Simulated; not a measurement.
## The self-interstitial Hf_i (6-fold void) in HfO2 (P2_1/c) at charge +2

How does the lattice of HfO2 (P2_1/c) respond to Hf_i (6-fold void) at charge +2, and which states lie at the filling edge? The model is a cell of 96 host atoms with 1 Hf put in.

Method: plane-wave PAW DFT, r2SCAN; relaxation and single points of a defect supercell at fixed charge in a uniform background.

## Step 1: Set-up

The cell holds 97 atoms: 33 Hf and 64 O. Cell: a = 10.229 Å, b = 10.363 Å, c = 10.593 Å, α = 90.0°, β = 99.5°, γ = 90.0°. It derives from HfO2 (space group P2_1/c). Nearest the centre at fractional (0.460, 0.238, 0.001): Hf97 at 0.00 Å, O57 at 1.99 Å, Hf3 at 1.99 Å, O10 at 2.02 Å, O72 at 2.02 Å, O23 at 2.09 Å, O7 at 2.22 Å, Hf61 at 2.59 Å. The cell carries charge +2.

The host's dielectric constants go in as inputs: principal values (4.69, 5.07, 5.10) for the electrons alone, principal values (14.94, 18.84, 20.97) with the ions, from a response run on this crystal (DFPT, PBEsol) at that run's own cell.

The cell's shortest repeat is 10.2 Å.

## Step 2: Relaxation, r2SCAN

Each atom starts 0.05 Å or so off its site in a random direction. Forces are taken at one point at (¼, ¼, ¼). The cell holds 2 electrons fewer than the neutral one, with a uniform background that keeps it neutral on the whole.

File qp2.relax/input.yaml:

```yaml
crystal:
  lattice:
    - [5.1147261, 0.0, 0.00439019]
    - [0.0, 5.18131446, 0.0]
    - [-0.87521973, 0.0, 5.22383692]
  atoms:
    - { symbol: Hf, position: [0.27617736, 0.45817268, 0.70826145] }
    - { symbol: Hf, position: [0.72382264, 0.95817268, 0.79173855] }
    - { symbol: Hf, position: [0.72382264, 0.54182732, 0.29173855] }
    - { symbol: Hf, position: [0.27617736, 0.04182732, 0.20826145] }
    - { symbol: O, position: [0.44799702, 0.74237159, 0.97842199] }
    - { symbol: O, position: [0.55200298, 0.24237159, 0.52157801] }
    - { symbol: O, position: [0.55200298, 0.25762841, 0.02157801] }
    - { symbol: O, position: [0.44799702, 0.75762841, 0.47842199] }
    - { symbol: O, position: [0.06994267, 0.3334755, 0.34426316] }
    - { symbol: O, position: [0.93005733, 0.8334755, 0.15573684] }
    - { symbol: O, position: [0.93005733, 0.6665245, 0.65573684] }
    - { symbol: O, position: [0.06994267, 0.1665245, 0.84426316] }
  supercell: [2, 2, 2]
  defects:
    - { interstitial: { symbol: Hf, position: [0.460359, 0.238119, 0.001468] } }
total_charge: 2
basis:
  ecutwfc: 500
  xc_grid: 2
hamiltonian:
  xc: r2scan
  pseudopotentials: { kind: paw, paw: { folder: soft_1 } }
kpoints:
  mp_grid: { grid: [1, 1, 1], shift: [0.25, 0.25, 0.25] }
scf:
  occupations: { method: fixed }
  max_iter: 80
output:
  forces: true
  charged_corrections:
    epsilon: [[5.04, 0.0, 0.14], [0.0, 5.07, 0.0], [0.14, 0.0, 4.75]]
    static_epsilon: [[20.65, 0.0, 1.35], [0.0, 18.84, 0.0], [1.35, 0.0, 15.26]]
relax:
  f_tol: 0.02
  max_steps: 80
  random_displacement: { amplitude: 0.05, seed: 6162 }
checkpoint:
  write: "../qp2.relax.run"
  compress: false
  write_wavefunctions: true
  write_every: 100000
```

Run with:

```bash
dft run input.yaml --threads 5 --pin off --max-ram 37683MiB --backend cuda --events-out ev --progress --plain --runs-dir out
```

Numbers of over 12 decimals in the logs are rounded to 6 here.

The program printed:

```text
[... repeated set-up lines and file paths are left out, and long positions are rounded to six places ...]
Engine: dft, x86_64-unknown-linux-gnu
Pseudopotentials: kind: paw
Pseudopotential: Hf, paw, valence charge 26, recommended cutoff 500 eV (meta_gga), soft_1/Hf.paw
Pseudopotential: O, paw, valence charge 6, recommended cutoff 500 eV (meta_gga), soft_1/O.paw
Functional definition: r2SCAN
  parameter k0 = 0.174
  parameter k1 = 0.065
  parameter a1 = 4.9479
  exchange = r2scan_x(k0 = k0, k1 = k1, a1 = a1)
  correlation = r2scan_c
device memory: the entry about to start is reckoned to put 7.4 GiB on a device that reports 78.6 GiB free
GPU FFT provider: cuFFT
GPU libraries: cuBLAS 13.8.2, cuFFT 12.4.0, cuSOLVER 12.3.4
Crystal: 97 atoms, lattice volume = 1107.655 Å³
Basis set: ecut = 500 eV, 28081 PW (Γ), exchange–correlation on 150×160×160 points (8 copies of the dense FFT grid, shifted against one another)
Bands: 744, of which v1, the nominal top of the filled ones, is band 620 counted from 1 (619 counted from 0)
Symmetry: 1 space group operations
k-points: 1
Non-local potential: Hf, projectors of the file, l = 0: 3, l = 1: 2, l = 2: 2, l = 3: 3
Non-local potential: O, projectors of the file, l = 0: 2, l = 1: 2, l = 2: 1
PAW form: soft (Blöchl's): semilocal exchange-correlation on the pseudo side does not see the compensation charge
PAW frozen core: Hf, regenerated for the run's functional (the file was generated under x = pbe(κ = 0.804, μ = 0.219515), c = pbe(β = 0.066725))
PAW frozen core: O, regenerated for the run's functional (the file was generated under x = pbe(κ = 0.804, μ = 0.219515), c = pbe(β = 0.066725))
PAW one-centre angular grid: Hf, 974 points (default); XC on 224 Gauss nodes
PAW one-centre angular grid: O, 302 points (default); XC on 160 Gauss nodes
Initial density: superposition of atomic densities (chi_scale 0.1, normalization cell, long waves kept (reshape's long-wave potential 0.61 eV rms))
Initial wavefunctions: pseudopotential atomic-orbital guess
GPU buffer pool allocated for 480000 grid points (all kernels)
GPU transforms: local potential: pruned to the plane-wave sphere, on 75×75×80; band sums: pruned to the plane-wave sphere, on 75×80×80
Functional: x = r2scan, c = r2scan; τ floored in thin density (d = 2e-4 eV/Å³)
SCF iter   1: F=—  HF=-555854.264992 eV  |F-HF|=—  |Δ(HF+E_count)|=         —  Δρ=1.19e-1  dr2=3.57e2  dr2_τ=1.25e1  ethr=3.10e-3  ⟨swp⟩=4.0  Hψ=2576  notcnv=0  defer=121
preconditioner: auto → Resta (q_TF=auto, 2.780 Å⁻¹)  ε∞=4.6  [insulator: Δε(μ)=0.047 eV  Ē_g=20.068 eV  n_scr=414 (ndim 8)  ℏωp=38.1 eV  f_vac=0.009  ε∞_Penn≈4.6]
SCF iter   2: F=—  HF=-555831.524027 eV  |F-HF|=—  |Δ(HF+E_count)|=    2.27e1  Δρ=6.25e-2  dr2=5.98e1  dr2_τ=1.21e1  ethr=3.10e-3  ⟨swp⟩=4.0  Hψ=1868  notcnv=0  defer=120
SCF iter   3: F=—  HF=-555822.182353 eV  |F-HF|=—  |Δ(HF+E_count)|=    9.34e0  Δρ=3.56e-2  dr2=1.57e1  dr2_τ=6.50e-1  ethr=3.10e-3  ⟨swp⟩=4.0  Hψ=1848  notcnv=0  defer=122
SCF iter   4: F=—  HF=-555821.001686 eV  |F-HF|=—  |Δ(HF+E_count)|=    1.18e0  Δρ=1.56e-2  dr2=2.43e0  dr2_τ=2.51e-1  ethr=1.26e-3  ⟨swp⟩=4.0  Hψ=1653  notcnv=0  defer=122
SCF iter   5: F=—  HF=-555820.404247 eV  |F-HF|=—  |Δ(HF+E_count)|=   5.97e-1  Δρ=6.28e-3  dr2=4.98e-1  dr2_τ=6.56e-2  ethr=1.96e-4  ⟨swp⟩=4.0  Hψ=2496  notcnv=0  defer=122
SCF iter   6: F=—  HF=-555820.426018 eV  |F-HF|=—  |Δ(HF+E_count)|=   2.18e-2  Δρ=3.06e-3  dr2=1.03e-1  dr2_τ=8.68e-3  ethr=4.01e-5  ⟨swp⟩=4.0  Hψ=1673  notcnv=0  defer=122
SCF iter   7: F=—  HF=-555820.423045 eV  |F-HF|=—  |Δ(HF+E_count)|=   2.97e-3  Δρ=1.10e-3  dr2=1.12e-2  dr2_τ=9.78e-4  ethr=8.28e-6  ⟨swp⟩=3.0  Hψ=1849  notcnv=0  defer=122
SCF iter   8: F=—  HF=-555820.413442 eV  |F-HF|=—  |Δ(HF+E_count)|=   9.60e-3  Δρ=5.03e-4  dr2=3.24e-3  dr2_τ=2.60e-4  ethr=9.06e-7  ⟨swp⟩=3.0  Hψ=1859  notcnv=0  defer=122
SCF iter   9: F=—  HF=-555820.415448 eV  |F-HF|=—  |Δ(HF+E_count)|=   2.01e-3  Δρ=2.85e-4  dr2=1.01e-3  dr2_τ=1.04e-4  ethr=2.61e-7  ⟨swp⟩=3.0  Hψ=1671  notcnv=0  defer=122
SCF iter  10: F=—  HF=-555820.415322 eV  |F-HF|=—  |Δ(HF+E_count)|=   1.26e-4  Δρ=8.90e-5  dr2=1.04e-4  dr2_τ=1.46e-5  ethr=8.12e-8  ⟨swp⟩=3.0  Hψ=1669  notcnv=0  defer=122
SCF iter  11: F=—  HF=-555820.415279 eV  |F-HF|=—  |Δ(HF+E_count)|=   4.35e-5  Δρ=5.18e-5  dr2=2.67e-5  dr2_τ=3.31e-6  ethr=8.39e-9  ⟨swp⟩=4.0  Hψ=1865  notcnv=0  defer=122
SCF iter  12: F=-555820.415268 eV  HF=-555820.415269 eV  |F-HF|=4.16e-7  |Δ(HF+E_count)|=   9.92e-6  Δρ=2.00e-5  dr2=4.38e-6  dr2_τ=3.61e-7  ethr=8.06e-10  ⟨swp⟩=6.0  Hψ=3073  notcnv=0
SCF 1 converged in 12 iterations: F = -555820.415268 eV  dr2 = 4.38e-6
  greatest PAW one-centre occupation: 0.999 electrons in one spin orbital (limit 2), on the Hf atom at site 36 (counted from 0), in its partial waves of l = 3
relax step   1: F+E_penalty+E_count = -555820.41526827 eV  Δ(F+E_penalty+E_count) = +0.000e0 eV  max|allowed force component| = 1.899e1 eV/Å  Δτ_max = 0.0000 Å  (12 SCF iters, dr2 threshold 1.00e-5 eV, accepted)
[... the SCF cycles and remarks between the steps are left out from here to the last step ...]
relax step   2: F+E_penalty+E_count = -555827.60073295 eV  Δ(F+E_penalty+E_count) = -7.185e0 eV  max|allowed force component| = 5.395e0 eV/Å  Δτ_max = 0.1949 Å  (7 SCF iters, dr2 threshold 1.00e-4 eV, accepted)
relax step   3: F+E_penalty+E_count = -555830.82519346 eV  Δ(F+E_penalty+E_count) = -3.224e0 eV  max|allowed force component| = 1.161e0 eV/Å  Δτ_max = 0.2000 Å  (8 SCF iters, dr2 threshold 1.00e-4 eV, accepted)
relax step   4: F+E_penalty+E_count = -555830.88788422 eV  Δ(F+E_penalty+E_count) = -6.269e-2 eV  max|allowed force component| = 8.545e-1 eV/Å  Δτ_max = 0.2000 Å  (7 SCF iters, dr2 threshold 8.42e-5 eV, accepted)
relax step   5: F+E_penalty+E_count = -555831.07760050 eV  Δ(F+E_penalty+E_count) = -1.897e-1 eV  max|allowed force component| = 2.438e-1 eV/Å  Δτ_max = 0.1654 Å  (7 SCF iters, dr2 threshold 4.56e-5 eV, accepted)
relax step   6: F+E_penalty+E_count = -555831.09619079 eV  Δ(F+E_penalty+E_count) = -1.859e-2 eV  max|allowed force component| = 9.945e-2 eV/Å  Δτ_max = 0.0598 Å  (7 SCF iters, dr2 threshold 4.84e-6 eV, accepted)
relax step   7: F+E_penalty+E_count = -555831.09999185 eV  Δ(F+E_penalty+E_count) = -3.801e-3 eV  max|allowed force component| = 2.319e-2 eV/Å  Δτ_max = 0.0139 Å  (7 SCF iters, dr2 threshold 8.05e-7 eV, accepted)
SCF iter   1: F=—  HF=-555831.091957 eV  |F-HF|=—  |Δ(HF+E_count)|=         —  Δρ=4.24e-4  dr2=1.43e-3  dr2_τ=1.35e-2  ethr=8.72e-7  ⟨swp⟩=5.0  Hψ=1712  notcnv=0  defer=122
SCF iter   2: F=—  HF=-555831.093366 eV  |F-HF|=—  |Δ(HF+E_count)|=   1.41e-3  Δρ=2.06e-4  dr2=2.77e-4  dr2_τ=2.53e-5  ethr=1.15e-7  ⟨swp⟩=2.0  Hψ=1419  notcnv=0  defer=122
SCF iter   3: F=—  HF=-555831.093519 eV  |F-HF|=—  |Δ(HF+E_count)|=   1.52e-4  Δρ=6.61e-5  dr2=2.38e-5  dr2_τ=3.05e-6  ethr=2.23e-8  ⟨swp⟩=2.0  Hψ=1216  notcnv=0  defer=121
SCF iter   4: F=—  HF=-555831.100501 eV  |F-HF|=—  |Δ(HF+E_count)|=   6.98e-3  Δρ=2.63e-5  dr2=5.97e-6  dr2_τ=7.28e-7  ethr=1.92e-9  ⟨swp⟩=3.0  Hψ=1428  notcnv=0  defer=120
SCF iter   5: F=—  HF=-555831.100499 eV  |F-HF|=—  |Δ(HF+E_count)|=   1.97e-6  Δρ=8.01e-6  dr2=6.24e-7  dr2_τ=9.70e-8  ethr=4.82e-10  ⟨swp⟩=3.0  Hψ=1428  notcnv=0  defer=120
SCF iter   6: F=—  HF=-555831.100499 eV  |F-HF|=—  |Δ(HF+E_count)|=   2.44e-7  Δρ=4.33e-6  dr2=1.30e-7  dr2_τ=1.25e-8  ethr=8.06e-12  ⟨swp⟩=5.0  Hψ=3198  notcnv=0
SCF iter   7: F=-555831.100499 eV  HF=-555831.100499 eV  |F-HF|=1.18e-8  |Δ(HF+E_count)|=   6.51e-8  Δρ=2.25e-6  dr2=4.07e-8  dr2_τ=5.37e-9  ethr=8.06e-12  ⟨swp⟩=5.0  Hψ=2579  notcnv=0
SCF 8 converged in 7 iterations: F = -555831.100499 eV  dr2 = 4.07e-8
relax step   8: F+E_penalty+E_count = -555831.10049883 eV  Δ(F+E_penalty+E_count) = -5.070e-4 eV  max|allowed force component| = 7.874e-3 eV/Å  Δτ_max = 0.0062 Å  (7 SCF iters, accepted)
NSCF: frozen V_eff on 1 k-points
the band table was solved once a step of the walk had ended and its energy, with any forces and stress, was formed, with the checks that follow a solve (3074 applications of the Hamiltonian). They found nothing against the state; [...]
iter 1 solved again at ethr=3.29e-12 eV; its pass at ethr=3.10e-3 eV (dr2=4.08e-8 eV) is discarded
SCF iter   1: F=—  HF=-555831.100499 eV  |F-HF|=—  |Δ(HF+E_count)|=         —  Δρ=2.25e-6  dr2=4.07e-8  dr2_τ=5.37e-9  ethr=3.29e-12  ⟨swp⟩=2.0  Hψ=2685  notcnv=0
SCF iter   2: F=-555831.100499 eV  HF=-555831.100499 eV  |F-HF|=3.49e-9  |Δ(HF+E_count)|=   2.79e-9  Δρ=1.01e-6  dr2=9.23e-9  dr2_τ=9.16e-10  ethr=3.28e-12  ⟨swp⟩=4.0  Hψ=2385  notcnv=0
SCF 9 converged in 2 iterations: F = -555831.100499 eV  dr2 = 9.23e-9
NSCF: frozen V_eff on 1 k-points
the band table was solved once a step of the walk had ended and its energy, with any forces and stress, was formed, with the checks that follow a solve (2303 applications of the Hamiltonian). They found nothing against the state; [...]
SCF converged after 2 iterations
Free energy (F): -555831.100499 eV
Harris-Foulkes:  -555831.100499 eV  (|F-HF|=3.49e-9)
Internal energy: -555831.100499 eV  (E = F + TS)
E sigma→0 (E₀):  -555831.100499 eV
Fermi energy:    16.001453 eV
--- Per-component energies (eV) ---
  E_band       = -1836.959580
  E_kinetic    = 24264.071421
  E_local      = -241831.834315  (includes V_loc(G=0)·N_el)
  E_nonlocal   = 5324.204043
  E_hartree    = 115236.209700
  E_xc         = -12872.186162
  E_vxc        = -15809.956567  (∫ρ·V_xc dr)
  E_paw        = -265421.138780  (= ΣΔE_a)
  E_vpaw       = -5128.533447  (= ΣTr[D̂ρ^β])
  E_aug_tail   = 0.020384  (compensation charges beyond the density's cutoff)
  E_vtau       = 872.647402  (kinetic-family band-sum trace: ∫τ·v_τ [+ j·A + Jᵃ·Aᵃ] dr)
  E_ewald      = -180539.013844
  E_core_change = 8.567054  (= ΣΔE_core)
  E_smearing   = -0.000000  (= −TS)
  E_closure    = 0.000000  (closes the sum)
  E_deformation_potential = 45.409736  (in the stress; not in F)
  Σ components = -555831.100499   (vs F -555831.100499, Δ=0.00e0)
--- Forces (eV/Å), atoms counted from 1 ---
  atom   1  Hf    -0.00181749    -0.00169557     0.00146132
  atom   2  Hf    -0.00033400     0.00284079     0.00088534
  atom   3  Hf    -0.00355181     0.00138258    -0.00492163
  [... 3 atoms left out ...]
  atom   7  O     -0.00172154    -0.00256477    -0.00251315
  [... 2 atoms left out ...]
  atom  10  O      0.00137924     0.00022473     0.00236511
  [... 3 atoms left out ...]
  atom  14  Hf     0.00115370     0.00125865    -0.00095763
  [... 2 atoms left out ...]
  atom  17  O     -0.00788240     0.00543157     0.00524810
  [... 5 atoms left out ...]
  atom  23  O     -0.00160755     0.00289557    -0.00418981
  [... 33 atoms left out ...]
  atom  57  O      0.00038862    -0.00283036     0.00601321
  [... 3 atoms left out ...]
  atom  61  Hf     0.00387681    -0.00113267     0.00379482
  [... 10 atoms left out ...]
  atom  72  O     -0.00175655    -0.00388834    -0.00548104
  [... 24 atoms left out ...]
  atom  97  Hf     0.00058375    -0.00033454     0.00046559
  max |Σ_I F_I| component: 8.83e-4 eV/Å
--- Charged-cell corrections in eV (Makov–Payne, q = +2.000 e, ε = [[20.650, 0.000, 1.350], [0.000, 18.840, 0.000], [1.350, 0.000, 15.260]]) ---
  F (periodic)     = -555831.100499  (uncorrected; the corrections below are reported, never added to it)
  E_corr1          = +0.434053  (monopole, q²α_M/2ε̄L, of the cell on which ε is isotropic)
  F Makov-Payne    = -555830.666445  (F + E_corr1; no measured alignment; for a localised charge, not one spread in a band: unchecked)
  no potential alignment in this run, which stands beside a crystal: run the host's input off dft write-host-input, and read the two finished runs by dft place-levels (neither reads a slab, a wire or a sheet, whose cell leaves a vacuum)
--- Band table (eV) ---
  k-point 0: bands = ["-49.1331", "-49.1326", "-49.0170", "-49.0166", [... 736 left out ...] "22.2650", "22.2821", "22.3101", "22.4166"]
--- Relaxed structure (8 steps of the walk, 8 accepted, 0 SCFs on fresh bases) ---
  F+E_penalty+E_count = -555831.10049883 eV   max|allowed force component| = 7.874e-3 eV/Å
  atoms:
    - { symbol: Hf, position: [0.132377, 0.228887, 0.359730] }
    - { symbol: Hf, position: [0.360328, 0.482574, 0.400310] }
    - { symbol: Hf, position: [0.342203, 0.273970, 0.167644] }
    [... 3 atoms left out ...]
    - { symbol: O, position: [0.292763, 0.134678, 0.009607] }
    [... 2 atoms left out ...]
    - { symbol: O, position: [0.459997, 0.425629, 0.086123] }
    [... 3 atoms left out ...]
    - { symbol: Hf, position: [0.352689, 0.494660, 0.894216] }
    [... 2 atoms left out ...]
    - { symbol: O, position: [0.222223, 0.373062, 0.992494] }
    [... 5 atoms left out ...]
    - { symbol: O, position: [0.461726, 0.336432, 0.827086] }
    [... 33 atoms left out ...]
    - { symbol: O, position: [0.538472, 0.163459, 0.173438] }
    [... 3 atoms left out ...]
    - { symbol: Hf, position: [0.657963, 0.225893, 0.832913] }
    [... 10 atoms left out ...]
    - { symbol: O, position: [0.540160, 0.074273, 0.914460] }
    [... 24 atoms left out ...]
    - { symbol: Hf, position: [0.500071, 0.249947, 0.000272] }
```

Wall time 19 s (1 × NVIDIA H100 80GB HBM3 with 5 threads of AMD EPYC 7R13 (Zen 3), shared host); peak memory 2.8 GiB; 28 s of CPU time.

Relaxation path:

| step | energy less that of the first step (eV) | largest force component (eV/Å) |
| --- | --- | --- |
| 1 | 0.0000 | 18.9872 |
| 2 | -7.1855 | 5.3949 |
| 3 | -10.4099 | 1.1606 |
| 4 | -10.4726 | 0.8545 |
| 5 | -10.6623 | 0.2438 |
| 6 | -10.6809 | 0.0995 |
| 7 | -10.6847 | 0.0232 |
| 8 | -10.6852 | 0.0079 |

The atoms that moved most (Å, from the sites as typed, ahead of the random displacement, the mean shift of all atoms taken out):

```csv
atom,dx,dy,dz,length
Hf97,0.404,0.122,-0.015,0.422
Hf3,-0.244,0.031,0.225,0.333
Hf61,0.236,-0.034,-0.224,0.327
O8,-0.158,0.078,0.087,0.197
O66,0.149,-0.081,-0.087,0.191
O65,-0.177,-0.063,0.015,0.189
Hf14,-0.096,0.161,-0.020,0.188
Hf52,0.088,-0.163,0.020,0.187
```

The largest force component ends at 0.0079 eV/Å, within the tolerance of 0.02 eV/Å. The energy fell by 10.69 eV, counted from the randomly displaced start.

Neighbours of Hf97 at the end:

```csv
atom,distance (Å)
O57,2.021
O23,2.021
O72,2.105
O10,2.105
O7,2.450
O65,2.450
Hf3,2.599
Hf61,2.599
```

(Part 1 of 2 ends here.)

[Logs are printed without paths, hosts, clocks, repeated set-up lines and the standing remarks that a program may print on its own settings, such as how far it seeks lower states.]

[Hosts, paths, dates, database ids (printed as entryN), source tags and the programs' standing remarks are cut or masked in the printed files.]

[A defect's name tells the site on which it was built; relaxed atoms can leave that site.]

[For some hosts the program warned that the k-mesh of the response run may be too coarse for force constants and the static dielectric constant; such warnings are not shown here.]
